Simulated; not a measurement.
# Trilayer ZrBr: surface electronic structure, part 2 of 4

Aim: the bands that angle-resolved photoemission would see on trilayer ZrBr, and the vacuum level.

DFT, PBEsol, plane-wave PAW, default files, scalar-relativistic (the session's first sound run).

So far, work function, upper face (eV): step 3 (relaxing the atoms) 4.05.

### Step 4. Bands by layer

The main run: bands along the zone's path, each state's share in the top and middle regions, the DOS and the planar potential.

Input file input.yaml:

```yaml
crystal:
  lattice:
    - [3.3538514489, 0.0, 0.0]
    - [-1.6769257244, 2.9045205553, 0.0]
    - [0.0, 0.0, 41.319028207]
  atoms:
    - { symbol: Br, position: [0.3333333333, 0.6666666667, 0.8018483594] }
    - { symbol: Zr, position: [0.6666666667, 0.3333333333, 0.7553429471] }
    - { symbol: Zr, position: [0.3333333333, 0.6666666667, 0.6959278141] }
    - { symbol: Br, position: [0.6666666667, 0.3333333333, 0.6496392191] }
    - { symbol: Br, position: [0.3333333333, 0.6666666667, 0.5759547866] }
    - { symbol: Zr, position: [0.6666666667, 0.3333333333, 0.5296743472] }
    - { symbol: Zr, position: [0.3333333333, 0.6666666667, 0.4703256528] }
    - { symbol: Br, position: [0.6666666667, 0.3333333333, 0.4240452134] }
    - { symbol: Br, position: [0.3333333333, 0.6666666667, 0.3503607809] }
    - { symbol: Zr, position: [0.6666666667, 0.3333333333, 0.3040721859] }
    - { symbol: Zr, position: [0.3333333333, 0.6666666667, 0.2446570529] }
    - { symbol: Br, position: [0.6666666667, 0.3333333333, 0.1981516406] }
kpoints:
  mp_grid: { grid: [12, 12, 1] }
scf:
  occupations: { method: fermi_dirac, width: 0.05 }
  n_extra_bands: 15
hamiltonian:
  xc: pbesol
  pseudopotentials: { kind: paw }
output:
  forces: true
  write_potential: true
  volumetric_format: []
  dos:
    projected: true
    de: 0.05
    e_range: [-30, 12]
    method: { smearing: { sigma: 0.15, scheme: gaussian } }
  eigenstates:
    kpoints:
      - [0.33333333, 0.33333333, 0.0]
      - [0.3125, 0.3125, 0.0]
      - [0.29166667, 0.29166667, 0.0]
      - [0.27083333, 0.27083333, 0.0]
      - [0.25, 0.25, 0.0]
      - [0.22916667, 0.22916667, 0.0]
      # [... 30 more points ...]
      - [0.375, 0.25, 0.0]
      - [0.35416667, 0.29166667, 0.0]
    e_range: [-8.0, 4.0]
    unfold:
      supercell_matrix: [[1, 0, 0], [0, 1, 0], [0, 0, 1]]
      layers:
        axis: 3
        edges: [0.101344, 0.274364, 0.423786, 0.576214, 0.725635, 0.898655]
```

Run with:

```bash
$ dft run input.yaml --threads 4 --pin off --max-ram 14336MiB --backend cpu --events-out ev --progress --plain --runs-dir out
```

Numbers of over 12 decimals in the logs are rounded to 6 here.

Output:

```text
[...]
Crystal: 12 atoms, lattice volume = 402.502 Å³
Basis set: ecut = 420 eV, 7951 PW (Γ), exchange–correlation on 48×48×576 points (8 copies of the dense FFT grid, shifted against one another)
Bands: 72, of which v1, the nominal top of the filled ones, is band 57 counted from 1 (56 counted from 0)
Symmetry: 12 space group operations
[...]
k-points: 19 of 144
[...]
SCF iter   1: F=—  HF=-41202.428342 eV  |F-HF|=—  |Δ(HF+E_count)|=         —  Δρ=3.80e-3  dr2=2.82e-1  ethr=1.77e-3  ⟨swp⟩=8.1  Hψ=6180  notcnv=0  defer=11
[...]
SCF iter   8: F=-41202.431149 eV  HF=-41202.431149 eV  |F-HF|=8.21e-8  |Δ(HF+E_count)|=   4.54e-7  Δρ=2.40e-6  dr2=1.36e-8  ethr=8.77e-11  ⟨swp⟩=19.8  Hψ=12014  notcnv=0
SCF 1 converged in 8 iterations: F = -41202.431149 eV  dr2 = 1.36e-8
[...]
NSCF: frozen V_eff on 38 k-points
[...]
SCF converged after 8 iterations
Free energy (F): -41202.431149 eV
[...]
Internal energy: -41202.368324 eV  (E = F + TS)
E sigma→0 (E₀):  -41202.399736 eV
Entropy (-TS):   -0.062825 eV (-5.235 meV/atom)
Fermi energy:    6.241499 eV
[...]
--- Forces (eV/Å), atoms counted from 1 ---
  atom   1  Br     0.00000000     0.00000000     0.09067923
  atom   2  Zr    -0.00000000     0.00000000     0.07287029
  atom   3  Zr    -0.00000000    -0.00000000     0.02617232
  atom   4  Br     0.00000000    -0.00000000    -0.01069408
  atom   5  Br    -0.00000000     0.00000000     0.01645110
  atom   6  Zr    -0.00000000     0.00000000    -0.00409882
  atom   7  Zr     0.00000000    -0.00000000     0.00409882
  atom   8  Br     0.00000000    -0.00000000    -0.01645110
  atom   9  Br    -0.00000000     0.00000000     0.01069408
  atom  10  Zr    -0.00000000     0.00000000    -0.02617232
  atom  11  Zr     0.00000000    -0.00000000    -0.07287029
  atom  12  Br     0.00000000    -0.00000000    -0.09067923
  max |Σ_I F_I| component: 4.16e-17 eV/Å
--- Band table (eV; the first three rows and the last of 19) ---
  k-point 0: bands = [... 53 lower, 4.8748, 6.9079, 6.9129, 6.9308, 6.9474, 6.9474, 6.9538, 6.9538, ... 11 higher]
  k-point 1: bands = [... 53 lower, 4.9185, 6.7314, 6.7393, 6.7496, 6.7624, 6.7675, 6.7746, 6.9868, ... 11 higher]
  k-point 2: bands = [... 53 lower, 5.0338, 6.3030, 6.3320, 6.3496, 6.3711, 6.3771, 6.3876, 7.1662, ... 11 higher]
  k-point 18: bands = [... 53 lower, 5.5248, 5.5248, 5.5507, 5.5507, 6.8989, 6.9904, 7.1422, 7.1481, ... 11 higher]
```

Elapsed: 29 s, on 4 threads of Arm Neoverse V1, shared host; peak memory 1.4 GiB; 1.9 min of CPU time.

This step gave:

```
free energy                                    : -41202.4311 eV
energy at zero smearing                        : -41202.3997 eV
zero of energy                                 : Fermi level
share of occupied states in no projected shell : 0.0074 of the occupied states in the window
DOS at the Fermi level                         : 7.189 states/eV/cell
```

A(k,E), total over k along the path and E. Zero: Fermi level.

Ten even steps from '0' (0.1 eV⁻¹) to '9' (18.2 eV⁻¹), each cell a mean:
```
001322211100000112432000000000
000012343100000023210000000000
000000013542223443322222221000
443222222246875432100011234444
112310001466566410012211100011
000012234300000244210000000000
221122321000000001210000000012
344443321000000001112222234543
222211012222122222223333444322
000012222222222222223333210000
000000000123432110000000000000
000000001468997542000000000000
000000034242014224443211000000
000002421410000310012344410000
000134103100000041000000142000
555752242000000014222222236655
124333532110001113432333333421
542113312111111112331000000145
654443211111111111233000000246
012100001111111110003432234410
000000000000000000000123321000
000000000000000000000000000000
```
Columns: k along the path (Å⁻¹) from 0 to 2.96; rows upwards: E (eV) from -7.7 to 2.55.

A(k,E), top over k along the path and E. Zero: Fermi level.

Values in eV⁻¹, 12 rows by 16 columns, each cell a mean:
```
0.09 0.36 0.94 0.99 0.64 0.25 0.11 0.15 0.43 1.06 0.86 0.20 0.12 0.09 0.09 0.08
0.57 0.37 0.45 0.52 0.89 1.16 1.19 1.19 1.27 0.91 0.57 0.55 0.58 0.69 0.69 0.61
0.57 0.77 0.65 0.47 0.98 1.48 1.50 1.50 1.17 0.39 0.52 0.52 0.47 0.41 0.44 0.53
0.90 0.76 0.79 0.96 0.59 0.14 0.09 0.10 0.28 0.82 0.52 0.16 0.11 0.12 0.35 0.86
0.73 0.86 0.78 0.61 0.59 0.46 0.31 0.36 0.53 0.60 0.74 1.10 1.14 1.37 1.27 0.76
0.07 0.09 0.23 0.46 0.57 0.83 1.28 1.08 0.70 0.58 0.52 0.46 0.48 0.23 0.08 0.07
0.04 0.04 0.06 0.24 0.96 1.54 1.72 1.79 1.19 1.01 0.75 0.31 0.19 0.08 0.04 0.04
0.08 0.09 0.51 0.90 0.64 0.55 0.08 0.16 0.82 0.18 0.40 0.84 0.96 0.91 0.11 0.08
1.10 1.70 1.49 0.77 0.68 0.08 0.05 0.05 0.21 0.85 0.56 0.90 0.96 1.15 1.80 1.12
1.56 0.65 0.94 1.42 1.00 0.72 0.38 0.49 0.89 1.26 1.26 0.29 0.20 0.18 0.39 1.49
0.62 0.90 0.41 0.07 0.10 0.36 0.71 0.59 0.20 0.08 0.42 0.97 0.83 0.92 1.00 0.65
0.04 0.04 0.03 0.02 0.02 0.03 0.04 0.03 0.02 0.02 0.03 0.11 0.28 0.18 0.07 0.04
```
Columns: k along the path (Å⁻¹) from 0 to 2.96; rows upwards: E (eV) from -7.7 to 2.55.

A(k,E), middle over k along the path and E. Zero: Fermi level.

Values in eV⁻¹, 12 rows by 16 columns, each cell a mean:
```
0.17 0.69 1.23 1.56 1.08 0.37 0.20 0.24 0.62 1.69 1.26 0.47 0.23 0.18 0.18 0.16
0.98 0.66 0.80 1.04 1.57 2.09 2.15 2.14 2.29 1.63 1.08 1.00 1.05 1.24 1.17 1.03
1.01 1.37 1.22 0.87 1.84 2.87 2.92 2.92 2.26 0.75 1.00 1.00 0.90 0.78 0.86 0.96
1.74 1.46 1.51 1.86 1.14 0.26 0.18 0.19 0.54 1.57 0.98 0.31 0.20 0.23 0.66 1.66
1.42 1.67 1.48 1.13 1.07 0.92 0.80 0.83 0.98 1.09 1.39 1.99 2.03 2.49 2.42 1.49
0.14 0.17 0.42 0.78 0.90 1.10 1.39 1.28 1.03 0.97 0.92 0.88 0.93 0.46 0.15 0.14
0.05 0.06 0.08 0.26 1.16 1.95 2.49 2.41 1.49 1.21 0.76 0.37 0.24 0.11 0.06 0.05
0.10 0.13 0.60 1.21 0.87 0.81 0.13 0.28 1.07 0.32 0.70 1.08 1.20 1.04 0.16 0.10
1.19 1.61 1.48 1.12 1.19 0.21 0.10 0.13 0.50 1.36 0.73 0.73 0.82 1.17 1.74 1.20
1.57 0.99 1.02 1.11 0.44 0.60 0.63 0.63 0.52 0.72 1.01 0.59 0.49 0.43 0.76 1.54
1.00 1.16 0.84 0.43 0.54 0.55 0.52 0.54 0.56 0.51 0.85 1.03 0.64 0.84 1.17 1.03
0.06 0.06 0.05 0.03 0.04 0.09 0.19 0.14 0.06 0.03 0.05 0.26 0.66 0.46 0.13 0.06
```
Columns: k along the path (Å⁻¹) from 0 to 2.96; rows upwards: E (eV) from -7.7 to 2.55.

Peaks of A(k,E) at the labelled points: for each region the eleven nearest the zero at most, each over 6 % of that point's highest, and the highest may be left out; weight and spread sum the levels within three half widths or 0.3 eV, so near peaks share levels. Peaks of the spectral function, the first 40 of 70 rows:

| point | weight on | E (eV) | A (1/eV) | weight near the peak | rms spread of levels (eV) |
| --- | --- | --- | --- | --- | --- |
| K | total | -6.18 | 9.18 | 8 | 0.132 |
| K | total | -5.88 | 24.1 | 10 | 0.094 |
| K | total | -4.72 | 18.1 | 6 | 0.028 |
| K | total | -1.4 | 10.01 | 3 | 0.005 |
| K | total | -0.72 | 18.67 | 6 | 0.02 |
| K | total | 0.92 | 10.54 | 6 | 0.136 |
| K | top | -5.96 | 3.439 | 1.998 | 0.142 |
| K | top | -5.68 | 3.579 | 1.987 | 0.139 |
| K | top | -4.76 | 3.242 | 1.002 | 0.005 |
| K | top | -1.4 | 1.669 | 0.5 | 0.004 |
| K | top | -0.72 | 3.139 | 1 | 0.017 |
| K | top | 0.9 | 2.815 | 1 | 0.069 |
| K | middle | -6.2 | 2.311 | 0.655 | 0.079 |
| K | middle | -5.88 | 5.497 | 1.772 | 0.028 |
| K | middle | -4.7 | 3.593 | 1.117 | 0.005 |
| K | middle | -1.4 | 3.294 | 0.991 | 0.006 |
| K | middle | -0.72 | 5.911 | 1.94 | 0.024 |
| K | middle | 0.7 | 2.264 | 0.836 | 0.085 |
| K | middle | 1.02 | 3.268 | 1.307 | 0.114 |
| Γ | total | -6.12 | 6.501 | 2 | 0.018 |
| Γ | total | -5.6 | 4.005 | 2 | 0.118 |
| Γ | total | -5.38 | 3.904 | 2 | 0.118 |
| Γ | total | -2.68 | 30.09 | 13 | 0.074 |
| Γ | total | -2.04 | 5.447 | 2 | 0.091 |
| Γ | total | -1.86 | 5.133 | 2 | 0.091 |
| Γ | total | -1.52 | 4.948 | 2 | 0.078 |
| Γ | total | -1.38 | 4.757 | 2 | 0.078 |
| Γ | total | 0.7 | 28.99 | 9 | 0.018 |
| Γ | total | 1.1 | 20.29 | 6 | 0.018 |
| Γ | top | -6.12 | 2.707 | 0.875 | 0.018 |
| Γ | top | -2.64 | 5.971 | 2.285 | 0.097 |
| Γ | top | -2.04 | 1.402 | 0.551 | 0.091 |
| Γ | top | -1.88 | 1.209 | 0.551 | 0.091 |
| Γ | top | -1.52 | 0.598 | 0.169 | 0.072 |
| Γ | top | 0.7 | 4.763 | 1.488 | 0.02 |
| Γ | top | 1.1 | 3.415 | 1.004 | 0.015 |
| Γ | middle | -6.86 | 1.281 | 0.526 | 0.067 |
| Γ | middle | -5.6 | 1.048 | 0.596 | 0.117 |
| Γ | middle | -5.38 | 1.219 | 0.596 | 0.117 |
| Γ | middle | -2.7 | 6.444 | 2.978 | 0.083 |

The DOS has structure finer than the step of the table below, so its rows give means over 1 eV, whole bins alone (the curve runs from -29.3 to 2.33 eV). Peaks (eV: height): total -26.9: 64.2, -16.3: 18.2, -4.8: 17.4, -1.5: 12.6; Br 4p -6.3: 9.76, -5.3: 11.0, -4.8: 13.5, -3.8: 7.58; Zr 4d -1.4: 9.90, -0.9: 10.1, 0.0: 6.66, 0.8: 10.1; Zr 5s -16.8: 0.774, -5.3: 1.03, -1.9: 2.83; Zr 5p* -4.8: 0.280, -1.5: 0.469, -1.0: 0.548, 0.7: 0.780.

* holds the states left over by the projection beside any projected weight of its own. The DOS by E, zero at the Fermi level; means over each step; values in states/eV/cell:

| E (eV) | total | Br 4p | Zr 4d | Zr 5s | Zr 5p* | Br 4s | Zr 4p |
| --- | --- | --- | --- | --- | --- | --- | --- |
| -28 | 0.407 | 0.00317 | 0.00291 | 0.00261 | 0 | 0.00204 | 0.397 |
| -27 | 35.4 | 0.176 | 0.212 | 0.159 | 0 | 0.0662 | 34.7 |
| -26 | 0.239 | 5.0e-4 | 6.3e-4 | 2.7e-4 | 0 | 6.4e-5 | 0.238 |
| -25 | 0 | 0 | 0 | 0 | 0 | 0 | 0 |
| -24 | 0 | 0 | 0 | 0 | 0 | 0 | 0 |
| -23 | 0 | 0 | 0 | 0 | 0 | 0 | 0 |
| -22 | 0 | 0 | 0 | 0 | 0 | 0 | 0 |
| -21 | 0 | 0 | 0 | 0 | 0 | 0 | 0 |
| -20 | 0 | 0 | 0 | 0 | 0 | 0 | 0 |
| -19 | 0 | 0 | 0 | 0 | 0 | 0 | 0 |
| -18 | 0.00336 | 2.2e-5 | 5.8e-5 | 5.6e-4 | 4.1e-5 | 0.00268 | 0 |
| -17 | 4.52 | 0.0595 | 0.191 | 0.470 | 0.0574 | 3.74 | 0 |
| -16 | 7.48 | 0.0505 | 0.521 | 0.180 | 0.0662 | 6.65 | 0 |
| -15 | 0 | 0 | 0 | 0 | 0 | 0 | 0 |
| -14 | 0 | 0 | 0 | 0 | 0 | 0 | 0 |
| -13 | 0 | 0 | 0 | 0 | 0 | 0 | 0 |
| -12 | 0 | 0 | 0 | 0 | 0 | 0 | 0 |
| -11 | 0 | 0 | 0 | 0 | 0 | 0 | 0 |
| -10 | 0 | 0 | 0 | 0 | 0 | 0 | 0 |
| -9 | 0 | 0 | 0 | 0 | 0 | 0 | 0 |
| -8 | 0 | 0 | 0 | 0 | 0 | 0 | 0 |
| -7 | 3.20 | 2.65 | 0.328 | 0.169 | 0.0356 | 0.0129 | 0 |
| -6 | 7.92 | 6.42 | 0.831 | 0.472 | 0.0976 | 0.0958 | 0 |
| -5 | 13.3 | 10.3 | 1.80 | 0.648 | 0.207 | 0.330 | 0 |
| -4 | 7.07 | 5.78 | 1.03 | 0.128 | 0.0863 | 0.0468 | 0 |
| -3 | 4.53 | 3.76 | 0.672 | 0.0486 | 0.0434 | 0.0106 | 0 |
| -2 | 5.73 | 1.06 | 3.02 | 1.38 | 0.243 | 0.0288 | 0 |
| -1 | 10.3 | 0.892 | 8.47 | 0.510 | 0.404 | 0.0457 | 0 |
| 0 | 5.14 | 0.188 | 4.54 | 0.203 | 0.190 | 0.0244 | 0 |
| 1 | 9.61 | 0.807 | 8.16 | 0.197 | 0.434 | 0.0138 | 0 |

Simulated valence spectra by photon energy, shown to 13 eV, since a deeper line would dwarf them at some energies; the 100 % can be that line's tail at the edge; this run's widths, added to any smearing of the DOS itself: Gaussian 0.45 eV, Lorentzian 0.1 eV plus 0.03 an eV of depth. Intensity against binding energy, zero at the Fermi level; values in % of the maximum within 13 eV:

| binding energy (eV) | 21.2 eV | 150 eV | 1486.7 eV | 5414.7 eV |
| --- | --- | --- | --- | --- |
| -1.0 | 1.05 | 1.15 | 1.03 | 0.913 |
| -0.5 | 2.39 | 2.49 | 1.95 | 1.40 |
| 0.0 | 18.6 | 18.6 | 12.5 | 6.27 |
| 0.5 | 40.7 | 40.1 | 27.3 | 13.6 |
| 1.0 | 76.0 | 75.4 | 52.0 | 27.7 |
| 1.5 | 70.5 | 71.7 | 51.0 | 32.3 |
| 2.0 | 33.8 | 36.6 | 30.0 | 27.4 |
| 2.5 | 17.4 | 17.1 | 16.9 | 16.2 |
| 3.0 | 40.5 | 37.2 | 39.8 | 37.6 |
| 3.5 | 57.8 | 52.7 | 57.6 | 54.8 |
| 4.0 | 55.5 | 50.3 | 57.2 | 55.8 |
| 4.5 | 70.3 | 64.3 | 75.5 | 76.2 |
| 5.0 | 99.4 | 99.5 | 99.1 | 99.1 |
| 5.5 | 69.5 | 68.9 | 71.6 | 73.3 |
| 6.0 | 59.6 | 57.7 | 61.1 | 61.2 |
| 6.5 | 55.0 | 48.9 | 60.1 | 61.0 |
| 7.0 | 20.3 | 17.5 | 23.5 | 24.4 |
| 7.5 | 4.79 | 4.55 | 5.81 | 6.22 |
| 8.0 | 2.18 | 2.39 | 2.87 | 3.23 |
| 8.5 | 1.36 | 1.71 | 2.02 | 2.40 |
| 9.0 | 0.953 | 1.39 | 1.63 | 2.06 |
| 9.5 | 0.715 | 1.24 | 1.44 | 1.92 |
| 10.0 | 0.559 | 1.17 | 1.35 | 1.90 |
| 10.5 | 0.452 | 1.17 | 1.33 | 1.96 |
| 11.0 | 0.374 | 1.21 | 1.36 | 2.10 |
| 11.5 | - | 1.32 | 1.43 | 2.32 |
| 12.0 | - | 1.48 | 1.57 | 2.65 |
| 12.5 | - | 1.74 | 1.78 | 3.13 |

Maxima picked by a test of local sharpness, so broad peaks and shoulders can be missing; peaks within 0.45 eV of a curve's cut are left out. Valence peaks, by row:

| photon energy (eV) | binding energy (eV) | height (% of the maximum within 13 eV) | main shell | its share (%) |
| --- | --- | --- | --- | --- |
| 21.2 | 6.25 | 62.79 | Br 4p | 88.47 |
| 21.2 | 4.95 | 100 | Br 4p | 85.85 |
| 21.2 | 3.7 | 60.95 | Br 4p | 85.26 |
| 21.2 | 1.15 | 77.7 | Zr 4d | 88.21 |
| 150 | 26.95 | 193.6 | Zr 4p | 98.63 |
| 150 | 16.35 | 131.4 | Br 4s | 95.67 |
| 150 | 6.15 | 58.46 | Br 4p | 82.34 |
| 150 | 5 | 100 | Br 4p | 78.55 |
| 150 | 3.7 | 55.58 | Br 4p | 81.9 |
| 150 | 1.15 | 77.32 | Zr 4d | 85.93 |
| 1487 | 26.95 | 451.9 | Zr 4p | 99.5 |
| 1487 | 16.35 | 100.4 | Br 4s | 95.08 |
| 1487 | 6.25 | 66.66 | Br 4p | 89.54 |
| 1487 | 4.9 | 100 | Br 4p | 85.65 |
| 1487 | 3.75 | 61.2 | Br 4p | 88.99 |
| 1487 | 1.2 | 53.79 | Zr 4d | 76.06 |
| 5415 | 26.95 | 570.9 | Zr 4p | 99.47 |
| 5415 | 16.35 | 225 | Br 4s | 97.84 |
| 5415 | 6.3 | 67.05 | Br 4p | 89.43 |
| 5415 | 4.9 | 100 | Br 4p | 83.69 |
| 5415 | 3.75 | 58.75 | Br 4p | 92.1 |
| 5415 | 1.7 | 33.35 | Br 4p | 37.87 |

The planar mean, electrostatic potential oscillates, so the rows of the table below give means over windows of 2.3 Å about each position, cut where the curve ends. Its maxima inside the range that stand out by 2 % of the span (Å: eV): 9.0: -3.65, 11.3: -0.142, 13.6: -3.77, 16.1: 3.18, 18.4: -3.78, 20.7: -0.155, 23.0: -3.78, 25.3: 3.18, 27.7: -3.77, 30.0: -0.142, 32.3: -3.65. Its minima: 8.2: -13.9, 10.0: -16.6, 12.6: -16.6, 14.5: -14.0, 17.5: -14.0, 19.4: -16.6, 22.0: -16.6, 23.8: -14.0, 26.8: -14.0, 28.7: -16.6, 31.3: -16.6, 33.1: -13.9.

From the Fermi level. Planar mean, electrostatic potential against z; means over each step:

z (Å), planar mean, electrostatic potential (eV) and a bar from the least value:
```
     1.15        4.0 ##############################
     3.45        4.0 ##############################
     5.75        3.9 ##############################
     8.05       -6.4 ######
    10.35       -8.6 #
    12.65       -9.2 
    14.95       -5.4 #########
    17.25       -6.0 #######
    19.55       -8.8 #
    21.85       -8.9 #
    24.15       -5.8 ########
    26.45       -5.6 ########
    28.75       -9.0 
    31.05       -8.7 #
    33.35       -6.1 #######
    35.65        3.9 ##############################
    37.95        4.0 ##############################
    40.25        4.0 ##############################
```

Shapes are the site's partial DOS without matrix elements, which overweights lines from ligand s bands. The intensity by emission energy less the core level's binding energy, zero at the Fermi level; read off at these points; values in % of the unpolarised maximum:

| emission energy less the core level's binding energy (eV) | Br K-beta valence | Br K-beta valence, E along x | Br K-beta valence, E along y | Br K-beta valence, E along z | Br L3-N1 | Zr L-beta2 |
| --- | --- | --- | --- | --- | --- | --- |
| -29.0 | 0.805 | 0.739 | 0.739 | 0.938 | 0.640 | 0.618 |
| -28.0 | 1.08 | 0.969 | 0.969 | 1.30 | 0.965 | 1.13 |
| -27.0 | 1.27 | 1.14 | 1.14 | 1.52 | 1.28 | 1.56 |
| -26.0 | 1.16 | 1.07 | 1.07 | 1.33 | 1.15 | 1.11 |
| -25.0 | 1.000 | 0.953 | 0.953 | 1.09 | 1.17 | 0.691 |
| -24.0 | 0.952 | 0.926 | 0.926 | 1.00 | 1.41 | 0.547 |
| -23.0 | 0.980 | 0.966 | 0.966 | 1.01 | 1.82 | 0.523 |
| -22.0 | 1.06 | 1.05 | 1.05 | 1.07 | 2.51 | 0.562 |
| -21.0 | 1.18 | 1.18 | 1.18 | 1.18 | 3.71 | 0.658 |
| -20.0 | 1.34 | 1.35 | 1.35 | 1.32 | 6.07 | 0.844 |
| -19.0 | 1.57 | 1.60 | 1.60 | 1.52 | 11.7 | 1.24 |
| -18.0 | 1.91 | 1.97 | 1.97 | 1.80 | 29.3 | 2.23 |
| -17.0 | 2.35 | 2.45 | 2.45 | 2.15 | 79.3 | 4.47 |
| -16.0 | 2.70 | 2.79 | 2.79 | 2.52 | 88.8 | 5.18 |
| -15.0 | 3.01 | 3.05 | 3.05 | 2.92 | 33.5 | 2.95 |
| -14.0 | 3.54 | 3.55 | 3.55 | 3.52 | 12.8 | 1.85 |
| -13.0 | 4.40 | 4.40 | 4.40 | 4.41 | 6.52 | 1.60 |
| -12.0 | 5.72 | 5.71 | 5.71 | 5.74 | 3.96 | 1.68 |
| -11.0 | 7.81 | 7.81 | 7.81 | 7.82 | 2.68 | 1.98 |
| -10.0 | 11.4 | 11.4 | 11.4 | 11.3 | 1.98 | 2.57 |
| -9.0 | 18.1 | 18.3 | 18.3 | 17.7 | 1.60 | 3.69 |
| -8.0 | 32.1 | 32.7 | 32.7 | 30.9 | 1.50 | 6.27 |
| -7.0 | 58.6 | 58.8 | 58.8 | 58.2 | 1.99 | 12.7 |
| -6.0 | 86.9 | 80.7 | 80.7 | 99.2 | 3.68 | 21.4 |
| -5.0 | 99.9 | 89.7 | 89.7 | 120 | 5.30 | 29.2 |
| -4.2 | 93.7 | 93.2 | 93.2 | 94.7 | 3.59 | 31.4 |
| -4.0 | 90.3 | 92.8 | 92.8 | 85.2 | 3.05 | 31.6 |
| -3.0 | 66.8 | 75.7 | 75.7 | 48.8 | 1.54 | 38.3 |
| -2.0 | 43.3 | 47.6 | 47.6 | 34.7 | 1.34 | 72.1 |
| -1.0 | 27.7 | 28.5 | 28.5 | 25.9 | 1.31 | 99.0 |
| 0.0 | 16.9 | 17.1 | 17.1 | 16.4 | 0.786 | 57.6 |
| 1.0 | 10.5 | 10.7 | 10.7 | 10.1 | 0.445 | 22.0 |

Sums over each group's atoms; left-over states aren't shared out by site. Site centres, by row:

| group | element | shell | occupied states | centre of occupied part (eV) | centre up to the window's top (eV) |
| --- | --- | --- | --- | --- | --- |
| layer 1 | Br | 4s | 1.841 | -15.86 | -15.72 |
| layer 1 | Br | 4p | 5.211 | -4.822 | -4.544 |
| layer 2 | Zr | 5s | 0.7048 | -6.214 | -5.54 |
| layer 2 | Zr | 4p | 5.895 | -26.99 | -26.99 |
| layer 2 | Zr | 4d | 3.133 | -2.874 | -1.099 |
| layer 3 | Zr | 5s | 0.7043 | -6.246 | -5.559 |
| layer 3 | Zr | 4p | 5.894 | -26.98 | -26.98 |
| layer 3 | Zr | 4d | 3.142 | -2.885 | -1.118 |
| middle | Zr | 5s | 1.408 | -6.248 | -5.542 |
| middle | Zr | 4p | 11.79 | -26.98 | -26.98 |
| middle | Zr | 4d | 6.282 | -2.885 | -1.117 |
| other layers | Br | 4s | 9.204 | -15.88 | -15.72 |
| other layers | Br | 4p | 26.03 | -4.89 | -4.624 |
| other layers | Zr | 5s | 1.409 | -6.23 | -5.549 |
| other layers | Zr | 4p | 11.79 | -26.99 | -26.99 |
| other layers | Zr | 4d | 6.275 | -2.879 | -1.109 |

[end of part 2 of 4]

[Logs are printed without paths, hosts, clocks, repeated set-up lines and the standing remarks that a program may print on its own settings, such as how far it seeks lower states.]

[Hosts, paths, dates, database ids (printed as entryN), source tags and the programs' standing remarks are cut or masked in the printed files.]

[Maps of the electrostatic potential energy from the program leave out the sawtooth potential of an applied field or a dipole correction, so their vacuum need not be flat; work functions include it.]
